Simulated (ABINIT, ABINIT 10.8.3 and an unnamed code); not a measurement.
**NaHF2 (R-3m): Bethe-Salpeter spectra with ABINIT**

Wanted: excitons and ε₂ of NaHF2 (R-3m).

Program: ABINIT 10.8.3 and the unnamed code. Level of theory: PBEsol and many-body steps on it, plane waves. Results are calculated unless marked as measured.

Report form: the programs' logs are mostly left out.

## (1) Set-up

Symmetry: R-3m, No. 166, trigonal system. The conventional cell has a = 3.474 Å, b = 3.474 Å, c = 13.750 Å, α = 90.00°, β = 90.00°, γ = 120.00°. Na has 6 F at 2.32 Å nearest. Nearest to H lie 2 F at 1.13 Å. Nearest to F lie 1 H at 1.13 Å and 3 Na at 2.32 Å. Farther neighbours and most contacts between anions are not listed.

The cell and positions come from the Crystallography Open Database and are kept as given unless a step says otherwise.

## (2) Empty states on the mesh, 4×4×4 mesh, 39 bands

This step: ABINIT 10.8.3; DFT, PBEsol, plane waves, norm-conserving pseudopotentials.

The sums over transitions need many empty states on a uniform mesh; this step solves for them.

run.abi reads:

```
acell 3*1.0 Angstrom
rprim 
  1.737000000015 1.002857417591 4.583333333300
  -1.737000000015 1.002857417591 4.583333333300
  -0.000000000000 -2.005714835182 4.583333333300
ntypat 3
znucl 11 1 9
natom 4
typat 1 2 3 3
xred 
  0.000000000000 0.000000000000 0.000000000000
  0.500000000000 0.500000000000 0.500000000000
  0.417600000000 0.417600000000 0.417600000000
  0.582400000000 0.582400000000 0.582400000000
pp_dirpath "pseudos"
pseudos "Na.upf, H.upf, F.upf"
ecut 38
ngkpt 4 4 4
nshiftk 1
shiftk 0 0 0
kptopt 1
chksymbreak 0
iscf -2
irdden 1
istwfk *1
nband 39
nbdbuf 4
tolwfr 1e-09
nstep 60
prtvol 0
indata_prefix "in"
outdata_prefix "out"
tmpdata_prefix "tmp"
```

Started as:

```console
OMP_NUM_THREADS=1 mpirun -n 4 abinit run.abi > log
```

This step gave:

- gap: 6.931 eV
- k of the valence top: 0.5, 0.5, 0.5
- k of the conduction bottom: 0, 0, 0
- least direct gap: 7.132 eV
- k points computed: 13
- lowest point of the top converged band, above the valence top: 36.09 eV

On this mesh the gap is 6.931 eV.

The density comes from a self-consistent run that is not shown.

## (3) Screening, 4×4×4 mesh, 35 bands, screening to 98 eV

The RPA dielectric matrix is built and inverted for each q.

This step: RPA screening on PBEsol, plane waves, norm-conserving pseudopotentials.

Changes to run.abi since step 2:

```diff
@@ -22,10 +22,11 @@
 chksymbreak 0
-iscf -2
-irdden 1
 istwfk *1
-nband 39
-nbdbuf 4
-tolwfr 1e-09
-nstep 60
-prtvol 0
+occopt 1
+irdwfk 1
+optdriver 3
+nband 35
+ecuteps 3.6
+inclvkb 2
+awtr 1
+symchi 1
 indata_prefix "in"
```

This step gave:

| Item | Value |
| --- | --- |
| ε∞ with local fields, on this mesh, along the program's q direction | 1.645 |
| the same without local fields | 1.711 |
| plasma frequency | 26.28 eV |
| plane waves in the screening matrix | 103 |

Local fields lower ε∞ by 4 %.

## (4) Self-energy, 4×4×4 mesh, 35 bands, screening to 98 eV

The self-energy is evaluated for the states that the input lists, and the levels follow from it, in one-shot runs by the linearised quasiparticle equation.

This step: G0W0 on PBEsol, plane waves, norm-conserving pseudopotentials.

Changes to run.abi since step 3:

```diff
@@ -25,8 +25,17 @@
 irdwfk 1
-optdriver 3
+optdriver 4
 nband 35
+gwcalctyp 0
+ecutsigx 38
+symsigma 1
+nkptgw 2
+kptgw 
+  0.5000000000 0.5000000000 0.5000000000
+  0.0000000000 0.0000000000 0.0000000000
+bdgw 
+  11 14
+  10 14
 ecuteps 3.6
-inclvkb 2
-awtr 1
-symchi 1
+irdscr 1
+ppmodel 1
 indata_prefix "in"
```

Numbers from this step:

```
G0W0 gap on the points computed              : 11.53 eV
starting gap on the mesh                     : 6.931 eV
k of the valence top                         : 0, 0, 0
k of the conduction bottom                   : 0, 0, 0
least direct G0W0 gap on the computed points : 11.53 eV
```

The gap on the mesh goes from 6.93 eV to 11.53 eV, a correction of +4.60 eV.

The gap opens by 4.602 eV; the next steps shift the empty bands rigidly by 4.602 eV. The least direct G0W0 gap is 11.533 eV, so this shift leaves the direct transitions +0.20 eV off.

## (5) Excitons

Light makes an electron and a hole together. The Bethe-Salpeter equation adds their screened attraction and their exchange, in a window of bands around the gap.

This step: Bethe-Salpeter equation on PBEsol with a scissors shift, plane waves, norm-conserving pseudopotentials.

Changes to run.abi since step 4:

```diff
@@ -25,17 +25,17 @@
 irdwfk 1
-optdriver 4
-nband 35
-gwcalctyp 0
-ecutsigx 38
-symsigma 1
-nkptgw 2
-kptgw 
-  0.5000000000 0.5000000000 0.5000000000
-  0.0000000000 0.0000000000 0.0000000000
-bdgw 
-  11 14
-  10 14
+optdriver 99
+bs_calctype 1
+mbpt_sciss 4.602 eV
+bs_loband 7
+nband 14
+bs_exchange_term 1
+bs_coulomb_term 11
+bs_coupling 0
+bs_algorithm 1
+bs_freq_mesh 0 18 0.1 eV
+zcut 0.15 eV
 ecuteps 3.6
+ecutwfn 19
+inclvkb 2
 irdscr 1
-ppmodel 1
 indata_prefix "in"
```

This step gave:

```yaml
direct_gap_of_the_transition_levels: 11.73 eV
transitions_in_the_window: 768
first_strong_exciton_over_a_fiftieth_of_the_strongest_listed: 9.625 eV
lowest_state: 9.436 eV
binding_of_the_lowest_state_below_the_direct_gap: 2.298 eV
coulomb_term_of_one_mesh_cell: 1.711 eV
```

The binding is 1.3 times the screened Coulomb term of one mesh cell (1.71 eV), so it is not shown settled.

The lowest state lies at 9.436 eV, 2.298 eV under the direct gap.

Lines within 3 meV are set at the lowest of them, and the highest group, which the list may cut short, is left out. Lines of the exciton spectrum (strongest = 100):

```csv
position (eV),lines merged,"oscillator strength, relative"
9.436,1,0.9
9.439,1,1.0
9.625,1,91
9.796,1,100
9.803,1,97
10.627,2,0.2
10.759,2,0.1
10.776,1,38
10.990,2,4.4
11.044,1,28
11.051,1,27
11.192,1,0.0
```

The ε₂ has structure finer than the step of the table below, so its rows give means over 0.5 eV, whole bins alone (the curve runs from 0 to 18 eV). Peaks (eV: height): BSE 9.80: 2.74, 11.00: 0.855, 13.90: 0.723; no electron-hole interaction 13.60: 0.972, 16.10: 1.21, 17.60: 0.821; Kohn-Sham, no shift 9.00: 0.972, 11.50: 1.21, 13.00: 0.820, 13.50: 0.802.

Mean over the three Cartesian directions of q; broadening 0.15 eV; transition window only. Limits: finite bands, cutoff and mesh; exciton not shown settled in the k mesh. Table of ε₂ by photon energy; means over each step:

```csv
photon energy (eV),BSE,no electron-hole interaction,"Kohn-Sham, no shift"
0.5,2.9e-4,1.2e-4,3.9e-4
1.0,5.9e-4,2.5e-4,7.8e-4
1.5,9.1e-4,3.8e-4,0.00123
2.0,0.00125,5.2e-4,0.00168
2.5,0.00163,6.6e-4,0.00223
3.0,0.00205,8.2e-4,0.00285
3.5,0.00257,9.9e-4,0.00361
4.0,0.00315,0.00117,0.00458
4.5,0.00388,0.00137,0.00588
5.0,0.00481,0.00161,0.00769
5.5,0.00603,0.00187,0.0104
6.0,0.00770,0.00217,0.0154
6.5,0.0101,0.00253,0.0280
7.0,0.0137,0.00297,0.108
7.5,0.0198,0.00351,0.223
8.0,0.0315,0.00417,0.250
8.5,0.0595,0.00503,0.462
9.0,0.171,0.00619,0.834
9.5,1.30,0.00781,0.738
10.0,1.30,0.0103,0.545
10.5,0.380,0.0145,0.470
11.0,0.701,0.0243,0.601
11.5,0.420,0.0822,1.08
12.0,0.181,0.216,0.887
12.5,0.319,0.213,0.579
13.0,0.446,0.418,0.705
13.5,0.618,0.791,0.685
14.0,0.614,0.781,0.424
14.5,0.529,0.587,0.246
15.0,0.478,0.462,0.112
15.5,0.380,0.518,0.0564
16.0,0.388,1.03,0.0553
16.5,0.334,0.967,0.0556
17.0,0.214,0.603,0.0402
17.5,0.141,0.699,0.0404
```

## (6) Triplet (no exchange term)

Changes to run.abi since step 5:

```diff
@@ -28,5 +28,5 @@
 mbpt_sciss 4.602 eV
-bs_loband 7
+bs_loband 8
 nband 14
-bs_exchange_term 1
+bs_exchange_term 0
 bs_coulomb_term 11
@@ -34,3 +34,3 @@
 bs_algorithm 1
-bs_freq_mesh 0 18 0.1 eV
+bs_freq_mesh 0 16 0.1 eV
 zcut 0.15 eV
```

The lowest triplet lies at 9.373 eV; without spin-orbit coupling triplets are dark, so no spectrum is read.

## (7) Beyond Tamm-Dancoff

Changes to run.abi since step 6:

```diff
@@ -30,5 +30,5 @@
 nband 14
-bs_exchange_term 0
+bs_exchange_term 1
 bs_coulomb_term 11
-bs_coupling 0
+bs_coupling 1
 bs_algorithm 1
```

Numbers from this step:

| Quantity | Value |
| --- | --- |
| direct gap of the transition levels | 11.73 eV |
| transitions in the window | 640 |
| lowest state | 9.44 eV |
| binding of the lowest state below the direct gap | 2.293 eV |
| Coulomb term of one mesh cell | 1.711 eV |

The binding is 1.3 times the screened Coulomb term of one mesh cell (1.71 eV), so it is not shown settled.

The lowest state lies at 9.440 eV, 2.293 eV under the direct gap.

## (8) Dielectric constant by perturbation theory

This step: unnamed code; DFT, PBEsol, linear response to an electric field, plane waves, PAW.

The response to a uniform field gives ε∞, a yardstick for the screening that GW builds on its mesh.

input.yaml reads:

```yaml
crystal:
  lattice:
    - [1.737, 1.0028574176, 4.5833333333]
    - [-1.737, 1.0028574176, 4.5833333333]
    - [0.0, -2.0057148352, 4.5833333333]
  atoms:
    - { symbol: Na, position: [0.0, 0.0, 0.0] }
    - { symbol: H, position: [0.5, 0.5, 0.5] }
    - { symbol: F, position: [0.4176, 0.4176, 0.4176] }
    - { symbol: F, position: [0.5824, 0.5824, 0.5824] }
kpoints:
  mp_grid: { grid: [8, 8, 8] }
hamiltonian:
  xc: pbesol
scf:
  occupations: { method: fixed }
dielectric: {}
```

Started as:

```console
dft run input.yaml --threads 4 --pin off --max-ram 5529MiB --backend cpu --events-out ev --progress --plain --runs-dir out
```

Wall time 13 s (4 threads); peak memory 0.68 GiB; 51 s of CPU time.

The field response gives a mean ε∞ of 1.73, which the model screening below takes as its input.

## (9) Model screening

This step: ABINIT 10.8.3; Bethe-Salpeter equation on PBEsol with a scissors shift, plane waves, norm-conserving pseudopotentials.

Changes to run.abi since step 7:

```diff
@@ -28,9 +28,9 @@
 mbpt_sciss 4.602 eV
-bs_loband 8
+bs_loband 7
 nband 14
 bs_exchange_term 1
-bs_coulomb_term 11
-bs_coupling 1
-bs_algorithm 1
-bs_freq_mesh 0 16 0.1 eV
+bs_coulomb_term 21
+bs_coupling 0
+bs_algorithm 2
+bs_freq_mesh 0 18 0.1 eV
 zcut 0.15 eV
@@ -39,3 +39,6 @@
 inclvkb 2
-irdscr 1
+mdf_epsinf 1.73
+irdden 1
+bs_haydock_niter 300
+bs_haydock_tol -0.02 0
 indata_prefix "in"
```

Started as:

```console
OMP_NUM_THREADS=1 mpirun -n 4 abinit run.abi > log
```

Numbers from this step:

| Quantity | Value |
| --- | --- |
| direct gap of the transition levels | 11.73 eV |
| transitions in the window | 768 |
| Coulomb term of one mesh cell | 1.632 eV |

The ε₂ has structure finer than the step of the table below, so its rows give means over 0.5 eV, whole bins alone (the curve runs from 0 to 18 eV). Peaks (eV: height): BSE 9.90: 2.67, 11.10: 0.992, 14.00: 0.706; no electron-hole interaction 13.60: 0.972, 16.10: 1.21, 17.60: 0.821; Kohn-Sham, no shift 9.00: 0.972, 11.50: 1.21, 13.00: 0.820, 13.50: 0.802.

Mean over the three Cartesian directions of q; broadening 0.15 eV; transition window only. Limits: finite bands, cutoff and mesh; exciton not shown settled in the k mesh. The ε₂ by photon energy; means over each step:

```csv
photon energy (eV),BSE,no electron-hole interaction,"Kohn-Sham, no shift"
0.5,2.8e-4,1.2e-4,3.9e-4
1.0,5.7e-4,2.5e-4,7.8e-4
1.5,8.7e-4,3.8e-4,0.00123
2.0,0.00119,5.2e-4,0.00168
2.5,0.00156,6.6e-4,0.00223
3.0,0.00195,8.2e-4,0.00285
3.5,0.00243,9.9e-4,0.00361
4.0,0.00299,0.00117,0.00458
4.5,0.00368,0.00137,0.00588
5.0,0.00452,0.00161,0.00769
5.5,0.00564,0.00187,0.0104
6.0,0.00714,0.00217,0.0154
6.5,0.00924,0.00253,0.0280
7.0,0.0124,0.00297,0.108
7.5,0.0175,0.00351,0.223
8.0,0.0268,0.00417,0.250
8.5,0.0475,0.00503,0.462
9.0,0.115,0.00619,0.834
9.5,0.721,0.00781,0.738
10.0,1.70,0.0103,0.545
10.5,0.387,0.0145,0.470
11.0,0.798,0.0243,0.601
11.5,0.502,0.0822,1.08
12.0,0.221,0.216,0.887
12.5,0.280,0.213,0.579
13.0,0.440,0.418,0.705
13.5,0.580,0.791,0.685
14.0,0.629,0.781,0.424
14.5,0.496,0.587,0.246
15.0,0.512,0.462,0.112
15.5,0.380,0.518,0.0564
16.0,0.398,1.03,0.0553
16.5,0.352,0.967,0.0556
17.0,0.244,0.603,0.0402
17.5,0.157,0.699,0.0404
```

## (10) Empty states on the mesh, 6×6×6 mesh, 28 bands

This step: DFT, PBEsol, plane waves, norm-conserving pseudopotentials.

run.abi reads:

```
acell 3*1.0 Angstrom
rprim 
  1.737000000015 1.002857417591 4.583333333300
  -1.737000000015 1.002857417591 4.583333333300
  -0.000000000000 -2.005714835182 4.583333333300
ntypat 3
znucl 11 1 9
natom 4
typat 1 2 3 3
xred 
  0.000000000000 0.000000000000 0.000000000000
  0.500000000000 0.500000000000 0.500000000000
  0.417600000000 0.417600000000 0.417600000000
  0.582400000000 0.582400000000 0.582400000000
pp_dirpath "pseudos"
pseudos "Na.upf, H.upf, F.upf"
ecut 38
ngkpt 6 6 6
nshiftk 1
shiftk 0.11 0.21 0.31
kptopt 3
chksymbreak 0
iscf -2
irdden 1
istwfk *1
nband 28
nbdbuf 4
tolwfr 1e-09
nstep 60
prtvol 0
indata_prefix "in"
outdata_prefix "out"
tmpdata_prefix "tmp"
```

This step gave:

```
gap                                                           : 6.970 eV
k of the valence top                                          : -0.4817, -0.465, -0.4483
k of the conduction bottom                                    : 0.0183, 0.035, 0.0517
least direct gap                                              : 7.162 eV
k points computed                                             : 216
lowest point of the top converged band, above the valence top : 23.37 eV
```

On this mesh the gap is 6.970 eV.

## (11) Denser, shifted k mesh (6×6×6)

This step: Bethe-Salpeter equation on PBEsol with a scissors shift, plane waves, norm-conserving pseudopotentials.

Changes to run.abi since step 10:

```diff
@@ -22,10 +22,23 @@
 chksymbreak 0
-iscf -2
+istwfk *1
+occopt 1
+irdwfk 1
+optdriver 99
+bs_calctype 1
+mbpt_sciss 4.602 eV
+bs_loband 7
+nband 14
+bs_exchange_term 1
+bs_coulomb_term 21
+bs_coupling 0
+bs_algorithm 2
+bs_freq_mesh 0 18 0.1 eV
+zcut 0.15 eV
+ecuteps 3
+ecutwfn 19
+inclvkb 2
+mdf_epsinf 1.73
 irdden 1
-istwfk *1
-nband 28
-nbdbuf 4
-tolwfr 1e-09
-nstep 60
-prtvol 0
+bs_haydock_niter 300
+bs_haydock_tol -0.02 0
 indata_prefix "in"
```

Numbers from this step:

```yaml
direct_gap_of_the_transition_levels: 11.76 eV
transitions_in_the_window: 2592
coulomb_term_of_one_mesh_cell: 1.088 eV
```

## (12) Empty states on the mesh, 6×6×6 mesh, 28 bands

This step: DFT, PBEsol, plane waves, norm-conserving pseudopotentials.

Changes to run.abi since step 11:

```diff
@@ -22,23 +22,10 @@
 chksymbreak 0
+iscf -2
+irdden 1
 istwfk *1
-occopt 1
-irdwfk 1
-optdriver 99
-bs_calctype 1
-mbpt_sciss 4.602 eV
-bs_loband 7
-nband 14
-bs_exchange_term 1
-bs_coulomb_term 21
-bs_coupling 0
-bs_algorithm 2
-bs_freq_mesh 0 18 0.1 eV
-zcut 0.15 eV
-ecuteps 3
-ecutwfn 19
-inclvkb 2
-mdf_epsinf 1.73
-irdden 1
-bs_haydock_niter 300
-bs_haydock_tol -0.02 0
+nband 28
+nbdbuf 4
+tolwfr 1e-09
+nstep 60
+prtvol 0
 indata_prefix "in"
```

This step gave:

```
gap                                                           : 6.970 eV
k of the valence top                                          : -0.4817, -0.465, -0.4483
k of the conduction bottom                                    : 0.0183, 0.035, 0.0517
least direct gap                                              : 7.162 eV
k points computed                                             : 216
lowest point of the top converged band, above the valence top : 23.37 eV
```

On this mesh the gap is 6.970 eV.

## (13) Denser, shifted k mesh (6×6×6)

This step: Bethe-Salpeter equation on PBEsol with a scissors shift, plane waves, norm-conserving pseudopotentials.

Changes to run.abi since step 12:

```diff
@@ -22,10 +22,23 @@
 chksymbreak 0
-iscf -2
+istwfk *1
+occopt 1
+irdwfk 1
+optdriver 99
+bs_calctype 1
+mbpt_sciss 4.602 eV
+bs_loband 7
+nband 14
+bs_exchange_term 1
+bs_coulomb_term 21
+bs_coupling 0
+bs_algorithm 2
+bs_freq_mesh 0 18 0.1 eV
+zcut 0.15 eV
+ecuteps 3
+ecutwfn 19
+inclvkb 2
+mdf_epsinf 1.73
 irdden 1
-istwfk *1
-nband 28
-nbdbuf 4
-tolwfr 1e-09
-nstep 60
-prtvol 0
+bs_haydock_niter 300
+bs_haydock_tol -0.02 0
 indata_prefix "in"
```

Numbers from this step:

```yaml
direct_gap_of_the_transition_levels: 11.76 eV
transitions_in_the_window: 2592
coulomb_term_of_one_mesh_cell: 1.088 eV
```

## (14) Two recursion steps

Changes to run.abi since step 13:

```diff
@@ -17,6 +17,6 @@
 ecut 38
-ngkpt 6 6 6
+ngkpt 4 4 4
 nshiftk 1
-shiftk 0.11 0.21 0.31
-kptopt 3
+shiftk 0 0 0
+kptopt 1
 chksymbreak 0
@@ -28,17 +28,15 @@
 mbpt_sciss 4.602 eV
-bs_loband 7
+bs_loband 9
 nband 14
 bs_exchange_term 1
-bs_coulomb_term 21
+bs_coulomb_term 11
 bs_coupling 0
 bs_algorithm 2
-bs_freq_mesh 0 18 0.1 eV
+bs_freq_mesh 0 15 0.1 eV
 zcut 0.15 eV
-ecuteps 3
+ecuteps 3.6
 ecutwfn 19
 inclvkb 2
-mdf_epsinf 1.73
-irdden 1
-bs_haydock_niter 300
-bs_haydock_tol -0.02 0
+irdscr 1
+bs_haydock_niter 2
 indata_prefix "in"
```

The run ended normally, though the input holds a fault or crude settings.

The fault put into this input: two recursion steps.

## (15) The runs together

```csv
run,mesh,transitions,broadening (eV),direct gap (eV),lowest state (eV),binding (eV),mesh cell's term (eV),tallest peak (eV),height
excitons,4×4×4,768,0.15,11.733,9.436,2.298,1.711,9.80,2.74
triplet (no exchange term),4×4×4,640,0.15,11.733,9.373,2.360,1.711,-,-
beyond Tamm-Dancoff,4×4×4,640,0.15,11.733,9.440,2.293,1.711,9.80,2.79
model screening,4×4×4,768,0.15,11.733,-,-,1.632,9.90,2.67
"denser, shifted k mesh (6×6×6)",6×6×6,2592,0.15,11.764,-,-,1.088,9.80,4.06
"denser, shifted k mesh (6×6×6)",6×6×6,2592,0.15,11.764,-,-,1.088,9.80,4.06
```

## (16) Summary of results

```yaml
excitons: lowest state 9.436 eV (not settled in the k mesh)
triplet_no_exchange_term: lowest state 9.373 eV (not settled in the k mesh)
beyond_tamm_dancoff: lowest state 9.440 eV (not settled in the k mesh)
model_screening: tallest peak 9.9 eV
denser_shifted_k_mesh_6x6x6: tallest peak 9.8 eV
denser_shifted_k_mesh_6x6x6: tallest peak 9.8 eV
```

On the 4×4×4 mesh the lowest exciton lies at 9.436 eV, 2.298 eV below the direct gap; one cell of the mesh carries a screened Coulomb term of 1.71 eV by a cubic estimate, rough for this lattice, so this binding is not shown settled. That state is dark or weak; the first strong one lies at 9.625 eV. Bindings below are those of the lowest state. The rigid shift leaves the direct gap +0.20 eV from the G0W0 value, so all exciton energies with it are off by about as much; bindings are little touched. Triplet (no exchange term), against «excitons (4×4×4)»: the lowest state moves by −0.062 eV (keys changed: bs_loband, bs_exchange_term and bs_freq_mesh). Triplets are dark. Beyond Tamm-Dancoff, against «excitons (4×4×4)»: the lowest state stays within 0.01 eV (keys changed: bs_loband, bs_coupling and bs_freq_mesh). Model screening, against «excitons (4×4×4)»: the tallest peak goes from 9.80 eV to 9.90 eV (keys changed: bs_coulomb_term, bs_algorithm, irdscr, mdf_epsinf, irdden, bs_haydock_niter and bs_haydock_tol). Denser, shifted k mesh (6×6×6), against «model screening (4×4×4)»: the tallest peak goes from 9.90 eV to 9.80 eV (keys changed: ngkpt, shiftk, kptopt and ecuteps). Denser, shifted k mesh (6×6×6), against «denser, shifted k mesh (6×6×6)»: the tallest peak stays. For «beyond Tamm-Dancoff» the program prints the energy to 0.01 eV alone, so further digits and smaller shifts mean nothing. A rigid shift treats all transitions alike. In the G0W0 table the openings from the upper filled bands to the empty bands at the same k run from +4.40 to +5.21 eV (median +4.77), where the shift is +4.60 eV, so peaks stand off by such differences. Lines within a few meV of each other can be one level split by numerical noise, or distinct levels. Screening is static and electronic alone, and only transitions inside the band window count.

[Paths, hosts, dates, memory and timing lines, banners, echoed tables and standing remarks are left out of the program output.]

[Logs are printed without paths, hosts, clocks, repeated set-up lines and the standing remarks that a program may print on its own settings, such as how far it seeks lower states.]

[Runs of the session that timed out or met a known fault of the program may be left out.]

[Hosts, paths, dates, database ids (printed as entryN), source tags and the programs' standing remarks are cut or masked in the printed files.]

[G0W0 gaps are taken among the corrected bands and points alone; a level outside them can change the order at an edge.]

[Where the unnamed code stands beside ABINIT at settings called matched, ABINIT's density can come from a denser mesh and the files from another edition; pairs whose starting gaps differed by over 0.03 eV were left out, so agreement reads better than it is.]
